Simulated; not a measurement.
# GdCo2Ge2: which magnetic order is lowest, part 2 of 2

Does GdCo2Ge2 prefer parallel or opposed moments?

Plane-wave spin-polarised DFT; first run at PBE with U = 6 eV on Gd f; each input names its own settings.

So far, largest site moment (μB): step 2 (start 1: ferro +++) 7.09; step 3 (start 2: antiferro q=(1/2,1/2,1/2) +−+−−+) 7.12; step 4 (start 3: antiferro q=(0,1/2,0) +−−++−) 7.09; step 5 (order 4, typed as antiferro q=(0,1/2,0) +−+−+−) 7.09.

**6. Run 5 (antiferro q=(0,0,1/2) +−+−+−)**

Level of this step: PBE with U = 6 eV on Gd f; plane-wave spin-polarised DFT, collinear, PAW, self-consistent single point; PAW set soft_1.

This order needs a doubled cell of 10 atoms.

This run holds the same structure in another cell (b 11.569 → 5.785 Å, c 5.785 → 11.569 Å).

Contents of input.yaml:

```yaml
crystal:
  lattice:
    - [-1.995, 1.995, 5.05]
    - [1.995, -1.995, 5.05]
    - [3.99, 3.99, -10.1]
  atoms:
    - { symbol: Gd, position: [0.0, 0.0, 0.0], spin: 7.0 }
    - { symbol: Gd, position: [0.0, 0.0, 0.5], spin: -7.0 }
    - { symbol: Co, position: [0.25, 0.75, 0.25], spin: 2.0 }
    - { symbol: Co, position: [0.25, 0.75, 0.75], spin: -2.0 }
    - { symbol: Co, position: [0.75, 0.25, 0.25], spin: 2.0 }
    - { symbol: Co, position: [0.75, 0.25, 0.75], spin: -2.0 }
    - { symbol: Ge, position: [0.37005277, 0.37005277, 0.0] }
    - { symbol: Ge, position: [0.37005277, 0.37005277, 0.5] }
    - { symbol: Ge, position: [0.62994723, 0.62994723, 0.0] }
    - { symbol: Ge, position: [0.62994723, 0.62994723, 0.5] }
magnetization:
  spin_polarized: true
kpoints:
  mp_grid: { grid: [12, 12, 6] }
hamiltonian:
  xc: pbe
  hubbard:
    sites: [{ species: Gd, l: f, u_eff: 6.0 }]
    projectors: ortho-atomic
  pseudopotentials: { kind: paw, paw: { folder: soft_1 } }
scf:
  occupations: { method: fermi_dirac, width: 0.05 }
  lower_state_search: "off"
checkpoint:
  write: ground.run
  compress: false
  write_wavefunctions: false
  write_every: 100000
```

On the command line:

```console
dft run input.yaml --threads 4 --pin off --max-ram 8192MiB --backend cpu --events-out ev --progress --plain --runs-dir out
```

Numbers of over 12 decimals in the logs are rounded to 6 here.

The log of the run:

```text
[...]
Crystal: 10 atoms, lattice volume = 160.793 Å³
Basis set: ecut = 420 eV, 3155 PW (Γ), FFT grids on a1+a2+a3, a2, −a1+a2
Bands: 110, of which v1, the nominal top of the filled ones, is band 80 counted from 1 (79 counted from 0)
Symmetry: 4 space group operations
[...]
k-points: 154 of 864 (time reversal used)
[...]
Free energy (F): -56355.509448 eV
[...]
Internal energy: -56355.450061 eV  (E = F + TS)
E sigma→0 (E₀):  -56355.479754 eV
Entropy (-TS):   -0.059387 eV (-5.939 meV/atom)
Fermi energy:    15.330218 eV
[...]
Occupation matrices written to <dir>
[key lines of the parts left out:]
SCF converged after 23 iterations
Magnetization: 0.0000 μB (80.0000 up, 80.0000 down)
```

Wall time 2 min (4 threads of Intel Xeon Platinum 8488C (Sapphire Rapids), shared host); peak memory 3.7 GiB; 8 min of CPU time.

The run ends antiferromagnetic, with moments up to 7.10 μB; some typed moments fell under 0.15 μB, 0.931 meV an atom below the first run in free energy.

**7. Start 6: antiferro q=(1/2,1/2,1/2) +−+−+−**

The cell is doubled to 10 atoms to hold this order.

input.yaml, the sections that differ from step 6:

```yaml
crystal:
  lattice:
    - [-3.99, 3.99, 10.1]
    - [0.0, 0.0, 10.1]
    - [0.0, 3.99, 0.0]
  atoms:
    - { symbol: Gd, position: [0.0, 0.0, 0.0], spin: 7.0 }
    - { symbol: Gd, position: [0.5, 0.0, 0.0], spin: -7.0 }
    - { symbol: Co, position: [0.5, 0.75, 0.5], spin: 2.0 }
    - { symbol: Co, position: [0.0, 0.75, 0.5], spin: -2.0 }
    - { symbol: Co, position: [0.0, 0.25, 0.5], spin: 2.0 }
    - { symbol: Co, position: [0.5, 0.25, 0.5], spin: -2.0 }
    - { symbol: Ge, position: [0.0, 0.37005277, 0.0] }
    - { symbol: Ge, position: [0.5, 0.37005277, 0.0] }
    - { symbol: Ge, position: [0.0, 0.62994723, 0.0] }
    - { symbol: Ge, position: [0.5, 0.62994723, 0.0] }
kpoints:
  mp_grid: { grid: [6, 12, 12] }
# magnetization, hamiltonian, scf, checkpoint: as in step 6
```

The log of the run:

```text
[...]
Crystal: 10 atoms, lattice volume = 160.793 Å³
Basis set: ecut = 420 eV, 3145 PW (Γ)
Bands: 110, of which v1, the nominal top of the filled ones, is band 80 counted from 1 (79 counted from 0)
Symmetry: 8 space group operations
[...]
k-points: 100 of 864 (time reversal used)
[...]
Starting moments: Σ|m| = 22 μB on 6 of 10 sites
[...]
Free energy (F): -56355.520214 eV
[...]
Internal energy: -56355.464565 eV  (E = F + TS)
E sigma→0 (E₀):  -56355.492389 eV
Entropy (-TS):   -0.055649 eV (-5.565 meV/atom)
Fermi energy:    15.327916 eV
[...]
Occupation matrices written to <dir>
[key lines of the parts left out:]
SCF converged after 22 iterations
Magnetization: 0.0000 μB (80.0000 up, 80.0000 down)
```

Wall time 73 s (4 threads); peak memory 2.7 GiB; 4.8 min of CPU time.

The run ends antiferromagnetic, with moments up to 7.12 μB; some typed moments fell under 0.15 μB, 2.01 meV an atom below the first run in free energy.

**8. Ranking**

Lowest of the starts tried; no proof of the ground state; magnetic atoms are those with over 0.25 μB in the lowest state with moments; «order kept» is no where a typed moment turned over or fell under 0.15 μB. Ranking, by row:

| typed order | final state | order kept | energy over the lowest (meV an atom) | energy (meV a magnetic atom) | largest moment (μB) | net moment (μB a cell) | atoms |
| --- | --- | --- | --- | --- | --- | --- | --- |
| antiferro q=(1/2,1/2,1/2) +-+--+ | antiferromagnetic | no | 0 | 0 | 7.118 | 0 | 10 |
| antiferro q=(1/2,1/2,1/2) +-+-+- | antiferromagnetic | no | 0 | 0 | 7.118 | 0 | 10 |
| antiferro q=(0,0,1/2) +-+-+- | antiferromagnetic | no | 1.077 | 5.383 | 7.104 | 0 | 10 |
| antiferro q=(0,1/2,0) +-+-+- | antiferromagnetic | no | 1.878 | 9.388 | 7.093 | 0 | 10 |
| antiferro q=(0,1/2,0) +--++- | antiferromagnetic | no | 1.878 | 9.388 | 7.093 | 0 | 10 |
| ferro +++ | ferromagnetic | no | 2.007 | 10.04 | 7.094 | 7.29 | 5 |

**9. Results**

```json
{
  "lowest state found": "antiferromagnetic (typed antiferro q=(1/2,1/2,1/2) +−+−−+)",
  "largest site moment in that state": "7.12 μB",
  "net moment a cell in that state": "0 μB",
  "next state": "antiferromagnetic, 5.38 meV a magnetic atom higher"
}
```

Of the runs that finished, the antiferromagnetic state from the start «antiferro q=(1/2,1/2,1/2) +−+−−+» lies lowest, with moments up to 7.12 μB, 5.4 meV a magnetic atom below the next, another antiferromagnetic state. These are free energies at a smearing of 0.05 eV; extrapolated to zero width the step to the next state is 6.32 meV a magnetic atom.

Caveats: Only free energies at a smearing of 0.05 eV are compared; with states at the Fermi level the differences shift at zero width. Only 4 distinct end states were reached, which is no proof of the ground state: further patterns and wavevectors are not in the ranking. The cell is a database entry; whether it is the phase that this substance takes at low temperature was not checked, so the results belong to this structure alone. The program's own search for lower states was off in the run that this rests on. The 4f shell is half filled, so it carries no orbital moment to first order.

[Logs and program files are shortened in this print: banners, set-up blocks, solver, clock and traceback lines can be left out without a mark of their own.]

[Logs are printed without paths, hosts, clocks, repeated set-up lines and the standing remarks that a program may print on its own settings, such as how far it seeks lower states.]

[Hosts, paths, dates, database ids (printed as entryN), source tags and the programs' standing remarks are cut or masked in the printed files.]

[Where a cell is said to come from a database of computed structures, the database is the Materials Project.]
